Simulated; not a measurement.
## Bi_Si in SiC (F-43m), charge 0

One charge state (0) of a substitutional impurity in SiC (F-43m), run in a cell of 54 host atoms with 1 Si taken out and 1 Bi put in.

Main program and level: unnamed code; plane-wave PAW DFT, r2SCAN; relaxation and single points of a defect supercell.

### Step 1. Set-up

The cell holds 54 atoms: 26 Si, 27 C and 1 Bi. Cell: a = 9.242 Å, b = 9.242 Å, c = 9.242 Å, α = 60.0°, β = 60.0°, γ = 60.0°. It derives from SiC (space group F-43m). Nearest the centre at fractional (0.333, 0.667, 0.667): Bi35 at 0.00 Å, C30 at 1.89 Å, C34 at 1.89 Å, C36 at 1.89 Å, C18 at 1.89 Å, Si25 at 3.08 Å, Si23 at 3.08 Å, Si13 at 3.08 Å.

The host's dielectric constants go in as inputs: 7.06 for the electrons alone, 10.43 with the ions, computed on the host (DFPT, PBEsol, on the r2SCAN cell), and a cell off the functional's own equilibrium shifts the ionic part.

The cell's shortest repeat is 9.2 Å.

The total moment is held at 1 μB.

### Step 2. Relaxing the atoms, r2SCAN

Each atom starts 0.05 Å or so off its site in a random direction: a symmetric start keeps its symmetry, and would miss off-centre moves and Jahn–Teller distortions. Forces are taken on a 2×2×2 shifted mesh. The electron count is odd, so at least one spin is unpaired; this run locks the moment at 1 μB.

q0_M1.relax/input.yaml reads:

```yaml
crystal:
  lattice:
    - [0.0, 6.53488873, 6.53488873]
    - [6.53488873, 0.0, 6.53488873]
    - [6.53488873, 6.53488873, 0.0]
  atoms:
    - { symbol: Si, position: [0.0, 0.0, 0.0] }
    - { symbol: C, position: [0.08333333, 0.08333333, 0.08333333] }
    - { symbol: Si, position: [0.0, 0.0, 0.33333333] }
    - { symbol: C, position: [0.08333333, 0.08333333, 0.41666667] }
    - { symbol: Si, position: [0.0, 0.0, 0.66666667] }
    - { symbol: C, position: [0.08333333, 0.08333333, 0.75] }
    - { symbol: Si, position: [0.0, 0.33333333, 0.0] }
    - { symbol: C, position: [0.08333333, 0.41666667, 0.08333333] }
    - { symbol: Si, position: [0.0, 0.33333333, 0.33333333] }
    - { symbol: C, position: [0.08333333, 0.41666667, 0.41666667] }
    - { symbol: Si, position: [0.0, 0.33333333, 0.66666667] }
    - { symbol: C, position: [0.08333333, 0.41666667, 0.75] }
    - { symbol: Si, position: [0.0, 0.66666667, 0.0] }
    - { symbol: C, position: [0.08333333, 0.75, 0.08333333] }
    - { symbol: Si, position: [0.0, 0.66666667, 0.33333333] }
    - { symbol: C, position: [0.08333333, 0.75, 0.41666667] }
    - { symbol: Si, position: [0.0, 0.66666667, 0.66666667] }
    - { symbol: C, position: [0.08333333, 0.75, 0.75] }
    - { symbol: Si, position: [0.33333333, 0.0, 0.0] }
    - { symbol: C, position: [0.41666667, 0.08333333, 0.08333333] }
    - { symbol: Si, position: [0.33333333, 0.0, 0.33333333] }
    - { symbol: C, position: [0.41666667, 0.08333333, 0.41666667] }
    - { symbol: Si, position: [0.33333333, 0.0, 0.66666667] }
    - { symbol: C, position: [0.41666667, 0.08333333, 0.75] }
    - { symbol: Si, position: [0.33333333, 0.33333333, 0.0] }
    - { symbol: C, position: [0.41666667, 0.41666667, 0.08333333] }
    - { symbol: Si, position: [0.33333333, 0.33333333, 0.33333333] }
    - { symbol: C, position: [0.41666667, 0.41666667, 0.41666667] }
    - { symbol: Si, position: [0.33333333, 0.33333333, 0.66666667] }
    - { symbol: C, position: [0.41666667, 0.41666667, 0.75] }
    - { symbol: Si, position: [0.33333333, 0.66666667, 0.0] }
    - { symbol: C, position: [0.41666667, 0.75, 0.08333333] }
    - { symbol: Si, position: [0.33333333, 0.66666667, 0.33333333] }
    - { symbol: C, position: [0.41666667, 0.75, 0.41666667] }
    - { symbol: Bi, position: [0.33333333, 0.66666667, 0.66666667] }
    - { symbol: C, position: [0.41666667, 0.75, 0.75] }
    - { symbol: Si, position: [0.66666667, 0.0, 0.0] }
    - { symbol: C, position: [0.75, 0.08333333, 0.08333333] }
    - { symbol: Si, position: [0.66666667, 0.0, 0.33333333] }
    - { symbol: C, position: [0.75, 0.08333333, 0.41666667] }
    - { symbol: Si, position: [0.66666667, 0.0, 0.66666667] }
    - { symbol: C, position: [0.75, 0.08333333, 0.75] }
    - { symbol: Si, position: [0.66666667, 0.33333333, 0.0] }
    - { symbol: C, position: [0.75, 0.41666667, 0.08333333] }
    - { symbol: Si, position: [0.66666667, 0.33333333, 0.33333333] }
    - { symbol: C, position: [0.75, 0.41666667, 0.41666667] }
    - { symbol: Si, position: [0.66666667, 0.33333333, 0.66666667] }
    - { symbol: C, position: [0.75, 0.41666667, 0.75] }
    - { symbol: Si, position: [0.66666667, 0.66666667, 0.0] }
    - { symbol: C, position: [0.75, 0.75, 0.08333333] }
    - { symbol: Si, position: [0.66666667, 0.66666667, 0.33333333] }
    - { symbol: C, position: [0.75, 0.75, 0.41666667] }
    - { symbol: Si, position: [0.66666667, 0.66666667, 0.66666667] }
    - { symbol: C, position: [0.75, 0.75, 0.75] }
  host:
    repeats: [3, 3, 3]
    atoms:
      - { symbol: Si, position: [0.0, 0.0, 0.0] }
      - { symbol: C, position: [0.25, 0.25, 0.25] }
basis:
  ecutwfc: 500
  xc_grid: 2
hamiltonian:
  xc: r2scan
  pseudopotentials: { kind: paw, paw: { folder: soft_1 } }
kpoints:
  mp_grid: { grid: [2, 2, 2], shift: [0.5, 0.5, 0.5] }
magnetization:
  spin_polarized: true
  initial_magnetization: 1
  spin_locking: { lock_magnetization: hard }
scf:
  occupations: { method: fixed }
  max_iter: 100
output:
  forces: true
  charged_corrections:
    epsilon: 7.06
    static_epsilon: 10.43
    defect_position: [0.333333, 0.666667, 0.666667]
relax:
  f_tol: 0.02
  max_steps: 80
  random_displacement: { amplitude: 0.05, seed: 7298 }
checkpoint:
  write: "../q0_M1.relax.run"
  compress: false
  write_wavefunctions: true
  write_every: 100000
```

Started as:

```console
> dft run input.yaml --threads 4 --pin off --max-ram 7536MiB --backend cpu --events-out ev --progress --plain --runs-dir out
```

Numbers of over 12 decimals in the logs are rounded to 6 here.

What it wrote:

```text
[... repeated set-up lines and file paths are left out, and long positions are rounded to six places ...]
Warning: This run holds its total moment fixed (magnetization.spin_locking.lock_magnetization: hard) and mixes its density by anderson or broyden (scf.mixing.algorithm, typed or taken by auto). [...]
Engine: dft, aarch64-unknown-linux-gnu
Pseudopotentials: kind: paw
Pseudopotential: Si, paw, valence charge 4, recommended cutoff 500 eV (meta_gga), soft_1/Si.paw
Pseudopotential: C, paw, valence charge 4, recommended cutoff 500 eV (meta_gga), soft_1/C.paw
Pseudopotential: Bi, paw, valence charge 15, recommended cutoff 500 eV (meta_gga), soft_1/Bi.paw
Functional definition: r2SCAN
  parameter k0 = 0.174
  parameter k1 = 0.065
  parameter a1 = 4.9479
  exchange = r2scan_x(k0 = k0, k1 = k1, a1 = a1)
  correlation = r2scan_c
Crystal: 54 atoms, lattice volume = 558.142 Å³
Basis set: ecut = 500 eV, 14163 PW (Γ), exchange–correlation on 144×144×144 points (8 copies of the dense FFT grid, shifted against one another)
Bands: 168, of which v1, the nominal top of the filled ones, is band 114 counted from 1 (113 counted from 0)
Symmetry: 1 space group operations
k-points: 4 of 8 (time reversal used)
Non-local potential: Si, projectors of the file, l = 0: 2, l = 1: 2, l = 2: 1
Non-local potential: C, projectors of the file, l = 0: 2, l = 1: 2, l = 2: 1
Non-local potential: Bi, projectors of the file, l = 0: 2, l = 1: 2, l = 2: 2, l = 3: 1
PAW form: soft (Blöchl's): semilocal exchange-correlation on the pseudo side does not see the compensation charge
PAW frozen core: Si, regenerated for the run's functional (the file was generated under x = pbe(κ = 0.804, μ = 0.219515), c = pbe(β = 0.066725))
PAW frozen core: C, regenerated for the run's functional (the file was generated under x = pbe(κ = 0.804, μ = 0.219515), c = pbe(β = 0.066725))
PAW frozen core: Bi, regenerated for the run's functional (the file was generated under x = pbe(κ = 0.804, μ = 0.219515), c = pbe(β = 0.066725))
PAW one-centre angular grid: Si, 302 points (default); XC on 160 Gauss nodes
PAW one-centre angular grid: C, 302 points (default); XC on 219 of its mesh's 2255 points in the sphere
PAW one-centre angular grid: Bi, 590 points (default); XC on 160 Gauss nodes
Initial density: superposition of atomic densities (chi_scale 0.1, normalization cell)
Starting moments: Σ|m| = 1 μB on 54 of 54 sites
Initial wavefunctions: pseudopotential atomic-orbital guess
Functional: x = r2scan, c = r2scan; τ floored in thin density (d = 2e-4 eV/Å³)
SCF iter   1: F=—  HF=-35866.034461 eV  |F-HF|=—  |Δ(HF+E_count)|=         —  Δρ=7.35e-2 (↑7.23e-2 ↓7.35e-2)  dr2=1.48e2  dr2_τ=3.90e0  dr2_m=4.41e-3  M=1.000 μB ∫|m|=1.000 μB  β_m=1.20  ethr=3.10e-3  ⟨swp⟩=5.0  Hψ=4642  notcnv=0  defer=412
preconditioner: auto → Resta (q_TF=auto, 2.348 Å⁻¹)  ε∞=3.8  [insulator: Δε(μ)=0.030 eV  Ē_g=13.758 eV  n_scr=112 (ndim 8)  ℏωp=23.2 eV  f_vac=0.000  ε∞_Penn≈3.8]
spin=Collinear: Resta preconditioning applied to the charge; magnetization (m = ρ↑ − ρ↓) channel mixes plain (no charge-response kernel on spin).
SCF iter   2: F=—  HF=-35836.793075 eV  |F-HF|=—  |Δ(HF+E_count)|=    2.92e1  Δρ=4.26e-2 (↑4.24e-2 ↓4.26e-2)  dr2=4.88e1  dr2_τ=1.98e-1  dr2_m=8.51e-5  M=1.000 μB ∫|m|=1.018 μB  β_m=1.20  ethr=3.10e-3  ⟨swp⟩=3.0  Hψ=2339  notcnv=0  defer=416  κ⁻¹=1.0e0(r=1)
SCF iter   3: F=—  HF=-35827.284201 eV  |F-HF|=—  |Δ(HF+E_count)|=    9.51e0  Δρ=1.58e-2 (↑1.58e-2 ↓1.57e-2)  dr2=3.93e0  dr2_τ=1.77e-2  dr2_m=2.28e-4  M=1.000 μB ∫|m|=1.077 μB  β_m=1.20  ethr=3.10e-3  ⟨swp⟩=3.5  Hψ=2561  notcnv=0  defer=411  κ⁻¹=6.2e-2(r=2)
SCF iter   4: F=—  HF=-35827.634668 eV  |F-HF|=—  |Δ(HF+E_count)|=   3.50e-1  Δρ=1.05e-2 (↑1.04e-2 ↓1.05e-2)  dr2=1.38e0  dr2_τ=7.58e-3  dr2_m=1.27e-4  M=1.000 μB ∫|m|=1.071 μB  β_m=1.20  ethr=1.73e-3  ⟨swp⟩=2.9  Hψ=2081  notcnv=0  defer=413  κ⁻¹=3.2e-3(r=3)
SCF iter   5: F=—  HF=-35827.859521 eV  |F-HF|=—  |Δ(HF+E_count)|=   2.25e-1  Δρ=1.11e-3 (↑1.08e-3 ↓1.11e-3)  dr2=1.68e-2  dr2_τ=4.22e-4  dr2_m=3.12e-4  M=1.000 μB ∫|m|=1.033 μB  β_m=1.20  ethr=6.09e-4  ⟨swp⟩=2.9  Hψ=1833  notcnv=0  defer=416  κ⁻¹=7.2e-5(r=4)
SCF iter   6: F=—  HF=-35827.862849 eV  |F-HF|=—  |Δ(HF+E_count)|=   3.33e-3  Δρ=7.19e-4 (↑7.19e-4 ↓7.09e-4)  dr2=7.60e-3  dr2_τ=6.55e-5  dr2_m=4.85e-5  M=1.000 μB ∫|m|=1.035 μB  β_m=1.20  ethr=7.40e-6  ⟨swp⟩=3.0  Hψ=1857  notcnv=0  defer=420  κ⁻¹=4.4e-5(r=5)
SCF iter   7: F=—  HF=-35827.864021 eV  |F-HF|=—  |Δ(HF+E_count)|=   1.17e-3  Δρ=2.79e-4 (↑2.79e-4 ↓2.73e-4)  dr2=1.07e-3  dr2_τ=1.07e-5  dr2_m=1.82e-5  M=1.000 μB ∫|m|=1.040 μB  β_m=1.20  ethr=3.35e-6  ⟨swp⟩=2.1  Hψ=2159  notcnv=0  defer=420  κ⁻¹=9.8e-6(r=6)
SCF iter   8: F=—  HF=-35827.864460 eV  |F-HF|=—  |Δ(HF+E_count)|=   4.39e-4  Δρ=1.40e-4 (↑1.40e-4 ↓1.38e-4)  dr2=3.14e-4  dr2_τ=1.75e-6  dr2_m=2.71e-6  M=1.000 μB ∫|m|=1.038 μB  β_m=1.20  ethr=4.71e-7  ⟨swp⟩=3.0  Hψ=1985  notcnv=0  defer=420  κ⁻¹=2.1e-6(r=7)
SCF iter   9: F=—  HF=-35827.864579 eV  |F-HF|=—  |Δ(HF+E_count)|=   1.19e-4  Δρ=3.76e-5 (↑3.69e-5 ↓3.76e-5)  dr2=2.24e-5  dr2_τ=2.32e-7  dr2_m=1.22e-6  M=1.000 μB ∫|m|=1.035 μB  β_m=1.20  ethr=1.38e-7  ⟨swp⟩=2.0  Hψ=1811  notcnv=0  defer=420  κ⁻¹=2.8e-7(r=8)
SCF iter  10: F=—  HF=-35827.864583 eV  |F-HF|=—  |Δ(HF+E_count)|=   3.31e-6  Δρ=1.96e-5 (↑1.94e-5 ↓1.96e-5)  dr2=7.19e-6  dr2_τ=4.69e-8  dr2_m=8.08e-8  M=1.000 μB ∫|m|=1.036 μB  β_m=1.20  ethr=4.41e-9  ⟨swp⟩=4.5  Hψ=4041  notcnv=0  κ⁻¹=9.9e-8(r=8)
SCF iter  11: F=—  HF=-35827.864581 eV  |F-HF|=—  |Δ(HF+E_count)|=   1.68e-6  Δρ=8.09e-6 (↑8.01e-6 ↓8.09e-6)  dr2=1.03e-6  dr2_τ=1.12e-8  dr2_m=4.04e-8  M=1.000 μB ∫|m|=1.037 μB  β_m=1.20  ethr=3.17e-9  ⟨swp⟩=4.0  Hψ=3697  notcnv=0  κ⁻¹=3.7e-7(r=8)
SCF iter  12: F=-35827.864581 eV  HF=-35827.864581 eV  |F-HF|=1.22e-7  |Δ(HF+E_count)|=   4.23e-7  Δρ=4.04e-6 (↑3.93e-6 ↓4.04e-6)  dr2=2.60e-7  dr2_τ=2.00e-9  dr2_m=3.68e-9  M=1.000 μB ∫|m|=1.037 μB  ethr=4.55e-10  ⟨swp⟩=3.0  Hψ=2867  notcnv=0
SCF 1 converged in 12 iterations: F = -35827.864581 eV  dr2 = 2.60e-7
  greatest PAW one-centre occupation: 0.988 electrons in one spin orbital (limit 2), on the Bi atom at site 34 (counted from 0), in its partial waves of l = 2
relax step   1: F+E_penalty+E_count = -35827.86458143 eV  Δ(F+E_penalty+E_count) = +0.000e0 eV  max|allowed force component| = 6.278e0 eV/Å  Δτ_max = 0.0000 Å  (12 SCF iters, dr2 threshold 1.00e-5 eV, accepted)
[... the SCF cycles and remarks between the steps are left out from here to the last step ...]
[...]
SCF iter   1: F=—  HF=-35833.429071 eV  |F-HF|=—  |Δ(HF+E_count)|=         —  Δρ=4.22e-4 (↑4.08e-4 ↓4.22e-4)  dr2=4.53e-3  dr2_τ=1.59e-3  dr2_m=7.70e-6  M=1.000 μB ∫|m|=1.037 μB  β_m=1.20  ethr=2.03e-5  ⟨swp⟩=6.0  Hψ=2723  notcnv=0  defer=419
SCF iter   2: F=—  HF=-35833.432125 eV  |F-HF|=—  |Δ(HF+E_count)|=   3.05e-3  Δρ=2.96e-4 (↑2.94e-4 ↓2.96e-4)  dr2=2.23e-3  dr2_τ=4.05e-6  dr2_m=2.57e-7  M=1.000 μB ∫|m|=1.038 μB  β_m=1.20  ethr=1.99e-6  ⟨swp⟩=2.0  Hψ=2327  notcnv=0  defer=419  κ⁻¹=1.0e0(r=1)
SCF iter   3: F=—  HF=-35833.431678 eV  |F-HF|=—  |Δ(HF+E_count)|=   4.47e-4  Δρ=1.41e-4 (↑1.41e-4 ↓1.41e-4)  dr2=4.42e-4  dr2_τ=1.22e-6  dr2_m=9.41e-8  M=1.000 μB ∫|m|=1.038 μB  β_m=1.20  ethr=9.83e-7  ⟨swp⟩=2.1  Hψ=1641  notcnv=0  defer=419  κ⁻¹=2.5e-1(r=2)
SCF iter   4: F=—  HF=-35833.431597 eV  |F-HF|=—  |Δ(HF+E_count)|=   8.18e-5  Δρ=5.04e-5 (↑5.01e-5 ↓5.04e-5)  dr2=5.44e-5  dr2_τ=1.61e-7  dr2_m=2.96e-8  M=1.000 μB ∫|m|=1.038 μB  β_m=1.20  ethr=1.95e-7  ⟨swp⟩=2.0  Hψ=1836  notcnv=0  defer=410  κ⁻¹=4.6e-3(r=3)
SCF iter   5: F=—  HF=-35833.431382 eV  |F-HF|=—  |Δ(HF+E_count)|=   2.14e-4  Δρ=1.86e-5 (↑1.83e-5 ↓1.86e-5)  dr2=5.48e-6  dr2_τ=2.44e-8  dr2_m=4.55e-8  M=1.000 μB ∫|m|=1.038 μB  β_m=1.20  ethr=2.39e-8  ⟨swp⟩=2.0  Hψ=1633  notcnv=0  defer=384  κ⁻¹=9.1e-4(r=4)
SCF iter   6: F=—  HF=-35833.431384 eV  |F-HF|=—  |Δ(HF+E_count)|=   1.45e-6  Δρ=1.05e-5 (↑1.04e-5 ↓1.05e-5)  dr2=1.77e-6  dr2_τ=8.89e-9  dr2_m=4.40e-9  M=1.000 μB ∫|m|=1.038 μB  β_m=1.20  ethr=2.41e-9  ⟨swp⟩=2.6  Hψ=1869  notcnv=0  defer=384  κ⁻¹=2.3e-4(r=5)
SCF iter   7: F=—  HF=-35833.431384 eV  |F-HF|=—  |Δ(HF+E_count)|=   4.38e-7  Δρ=2.94e-6 (↑2.94e-6 ↓2.85e-6)  dr2=1.29e-7  dr2_τ=8.70e-10  dr2_m=4.59e-9  M=1.000 μB ∫|m|=1.038 μB  β_m=1.20  ethr=7.78e-10  ⟨swp⟩=2.0  Hψ=1665  notcnv=0  defer=384  κ⁻¹=4.2e-5(r=6)
SCF iter   8: F=—  HF=-35833.431384 eV  |F-HF|=—  |Δ(HF+E_count)|=   6.48e-8  Δρ=1.55e-6 (↑1.48e-6 ↓1.55e-6)  dr2=3.79e-8  dr2_τ=2.13e-10  dr2_m=2.53e-10  M=1.000 μB ∫|m|=1.038 μB  β_m=1.20  ethr=4.41e-11  ⟨swp⟩=4.0  Hψ=3630  notcnv=0  κ⁻¹=5.8e-6(r=7)
SCF iter   9: F=-35833.431384 eV  HF=-35833.431384 eV  |F-HF|=3.06e-9  |Δ(HF+E_count)|=   1.72e-8  Δρ=6.30e-7 (↑6.30e-7 ↓5.85e-7)  dr2=4.83e-9  dr2_τ=4.23e-11  dr2_m=1.34e-10  M=1.000 μB ∫|m|=1.038 μB  ethr=1.67e-11  ⟨swp⟩=3.0  Hψ=3192  notcnv=0
SCF 5 converged in 9 iterations: F = -35833.431384 eV  dr2 = 4.83e-9
relax step   5: F+E_penalty+E_count = -35833.43138417 eV  Δ(F+E_penalty+E_count) = -1.513e-3 eV  max|allowed force component| = 8.224e-3 eV/Å  Δτ_max = 0.0075 Å  (9 SCF iters, accepted)
NSCF: frozen V_eff on 4 k-points
the band table was solved once a step of the walk had ended and its energy, with any forces and stress, was formed, with the checks that follow a solve (7837 applications of the Hamiltonian). They found nothing against the state; [...]
iter 1 solved again at ethr=2.13e-12 eV; its pass at ethr=3.10e-3 eV (dr2=4.84e-9 eV) is discarded
SCF iter   1: F=—  HF=-35833.431384 eV  |F-HF|=—  |Δ(HF+E_count)|=         —  Δρ=6.30e-7 (↑6.30e-7 ↓5.85e-7)  dr2=4.83e-9  dr2_τ=4.22e-11  dr2_m=1.32e-10  M=1.000 μB ∫|m|=1.038 μB  β_m=1.20  ethr=2.13e-12  ⟨swp⟩=2.4  Hψ=4512  notcnv=0
SCF iter   2: F=-35833.431384 eV  HF=-35833.431384 eV  |F-HF|=1.72e-9  |Δ(HF+E_count)|=   1.78e-9  Δρ=4.49e-7 (↑4.49e-7 ↓4.42e-7)  dr2=2.81e-9  dr2_τ=1.59e-11  dr2_m=8.88e-12  M=1.000 μB ∫|m|=1.038 μB  ethr=2.13e-12  ⟨swp⟩=2.0  Hψ=2284  notcnv=0
SCF 6 converged in 2 iterations: F = -35833.431384 eV  dr2 = 2.81e-9
NSCF: frozen V_eff on 4 k-points
the band table was solved once a step of the walk had ended and its energy, with any forces and stress, was formed, with the checks that follow a solve (4964 applications of the Hamiltonian). They found nothing against the state; [...]
SCF converged after 2 iterations
Stability not checked: this state was not tested for a lower state beside it, because the mixer in use, unlike msr1, does not test its closes by its own steps (another_mixer; see scf.mixing.algorithm and scf.lower_state_search)
Magnetization: 1.0000 μB (114.0000 up, 113.0000 down)
Absolute magnetization: 1.0424 μB (∫|ρ↑−ρ↓|, with the PAW one-centre terms)
Spin contamination: 0.0009 ħ² per cell (⟨S²⟩ above its minimum at these occupations)
Per-site moments (μB) at R_I (Å): [(0.00432331, 0.777561), (0.00179331, 0.776865), (0.00413819, 0.776885), [... 51 left out ...]
Free energy (F): -35833.431384 eV
Harris-Foulkes:  -35833.431384 eV  (|F-HF|=1.72e-9)
Internal energy: -35833.431384 eV  (E = F + TS)
E sigma→0 (E₀):  -35833.431384 eV
Fermi energy:    12.272828 (↑ 12.466115, ↓ 9.745249) eV
--- Per-component energies (eV) ---
  E_band       = 650.441410
  E_kinetic    = 3845.992083
  E_local      = -4068.141036  (includes V_loc(G=0)·N_el)
  E_nonlocal   = 1582.322925
  E_hartree    = 1488.063359
  E_xc         = -2830.855494
  E_vxc        = -3276.881518  (∫ρ·V_xc dr)
  E_paw        = -26914.605148  (= ΣΔE_a)
  E_vpaw       = -564.098903  (= ΣTr[D̂ρ^β])
  E_aug_tail   = 0.000508  (compensation charges beyond the density's cutoff)
  E_vtau       = 155.120941  (kinetic-family band-sum trace: ∫τ·v_τ [+ j·A + Jᵃ·Aᵃ] dr)
  E_ewald      = -8934.427789
  E_core_change = -1.780794  (= ΣΔE_core)
  E_smearing   = -0.000000  (= −TS)
  E_closure    = -0.000000  (closes the sum)
  Σ components = -35833.431384   (vs F -35833.431384, Δ=0.00e0)
--- Forces (eV/Å), atoms counted from 1 ---
  atom   1  Si    -0.00161422     0.00017776    -0.00012448
  atom   2  C      0.00153951     0.00030269    -0.00081653
  [... 2 atoms left out ...]
  atom   5  Si    -0.00340263     0.00409908    -0.00199868
  [... 7 atoms left out ...]
  atom  13  Si    -0.00408428     0.00065408     0.00527813
  [... 4 atoms left out ...]
  atom  18  C      0.00387921    -0.00242660    -0.00241130
  [... 4 atoms left out ...]
  atom  23  Si    -0.00257667    -0.00077215    -0.00416174
  [... 6 atoms left out ...]
  atom  30  C      0.00131963     0.00127815    -0.00195601
  atom  31  Si    -0.00304223    -0.00615060     0.00084718
  [... 2 atoms left out ...]
  atom  34  C      0.00191010    -0.00008008     0.00169794
  atom  35  Bi     0.00821054     0.00022838    -0.00220982
  atom  36  C      0.00076675    -0.00149101    -0.00077269
  [... 16 atoms left out ...]
  atom  53  Si     0.00448462     0.00056200     0.00006366
  [... 1 atom left out ...]
  max |Σ_I F_I| component: 2.62e-3 eV/Å
--- Band table (eV; the first three rows and the last of 8) ---
  k-point 0 ↑: bands = ["-13.7124", "-13.7122", "-13.7103", "-13.5086", [... 160 left out ...] "18.3784", "18.7331", "18.8395", "18.8398"]
  k-point 1 ↑: bands = ["-13.7124", "-13.7122", "-13.7103", "-13.5086", [... 160 left out ...] "18.4474", "18.4709", "18.6700", "18.7305"]
  [... further k-points left out ...]
--- Relaxed structure (5 steps of the walk, 4 accepted, 0 SCFs on fresh bases) ---
  F+E_penalty+E_count = -35833.43138417 eV   max|allowed force component| = 8.224e-3 eV/Å
  atoms:
    - { symbol: Si, position: [-0.000721, 0.000502, 0.000125] }
    - { symbol: C, position: [0.083139, 0.083488, 0.083102] }
    [... 2 atoms left out ...]
    - { symbol: Si, position: [-0.006026, 0.006443, 0.666318] }
    [... 7 atoms left out ...]
    - { symbol: Si, position: [-0.006042, 0.666704, 0.006061] }
    [... 4 atoms left out ...]
    - { symbol: C, position: [0.051397, 0.760914, 0.760531] }
    [... 4 atoms left out ...]
    - { symbol: Si, position: [0.332550, 0.006286, 0.666133] }
    [... 6 atoms left out ...]
    - { symbol: C, position: [0.426952, 0.385378, 0.760522] }
    - { symbol: Si, position: [0.332544, 0.666500, 0.005927] }
    [... 2 atoms left out ...]
    - { symbol: C, position: [0.426949, 0.760913, 0.384976] }
    - { symbol: Bi, position: [0.332499, 0.666465, 0.666059] }
    - { symbol: C, position: [0.426378, 0.760321, 0.759958] }
    [... 16 atoms left out ...]
    - { symbol: Si, position: [0.672323, 0.666495, 0.666118] }
    [... 1 atom left out ...]
```

Elapsed: 9.5 min, on 4 threads of Arm Neoverse N1, shared host; peak memory 3.4 GiB; 37 min of CPU time.

The steps of the relaxation:

| step | energy less that of the first step (eV) | largest force component (eV/Å) |
| --- | --- | --- |
| 1 | 0.0000 | 6.2783 |
| 2 | -4.8703 | 1.5354 |
| 3 | -5.5653 | 0.0866 |
| 4 | -5.5601 | 0.1835 |
| 5 | -5.5668 | 0.0082 |

Relaxation step 4 was tried and not accepted.

The atoms that moved most (Å, from the sites as typed, ahead of the random displacement, the mean shift of all atoms taken out):

| atom | dx | dy | dz | length |
| --- | --- | --- | --- | --- |
| C34 | -0.136 | -0.136 | 0.140 | 0.238 |
| C18 | 0.140 | -0.136 | -0.136 | 0.238 |
| C30 | -0.136 | 0.140 | -0.136 | 0.238 |
| C36 | 0.132 | 0.132 | 0.132 | 0.229 |
| Si13 | 0.039 | 0.004 | -0.038 | 0.055 |
| Si5 | 0.039 | -0.038 | 0.004 | 0.055 |
| Si21 | 0.004 | -0.038 | 0.039 | 0.055 |
| Si25 | 0.004 | 0.039 | -0.038 | 0.055 |

The largest force component ends at 0.0082 eV/Å, within the tolerance of 0.02 eV/Å. The energy fell by 5.57 eV, counted from the randomly displaced start.

Neighbours of Bi35 at the end:

| atom | distance (Å) |
| --- | --- |
| C34 | 2.121 |
| C30 | 2.121 |
| C18 | 2.121 |
| C36 | 2.125 |
| Si33 | 3.125 |
| Si29 | 3.125 |
| Si17 | 3.125 |
| Si51 | 3.135 |
| Si47 | 3.135 |
| Si21 | 3.135 |
| Si25 | 3.135 |
| Si5 | 3.135 |
| Si13 | 3.135 |
| Si53 | 3.141 |
| Si23 | 3.141 |
| Si31 | 3.141 |

[end of part 1 of 2]

[Logs are printed without paths, hosts, clocks, repeated set-up lines and the standing remarks that a program may print on its own settings, such as how far it seeks lower states.]

[Hosts, paths, dates, database ids (printed as entryN), source tags and the programs' standing remarks are cut or masked in the printed files.]

[A defect's name tells the site on which it was built; relaxed atoms can leave that site.]

[For some hosts the program warned that the k-mesh of the response run may be too coarse for force constants and the static dielectric constant; such warnings are not shown here.]
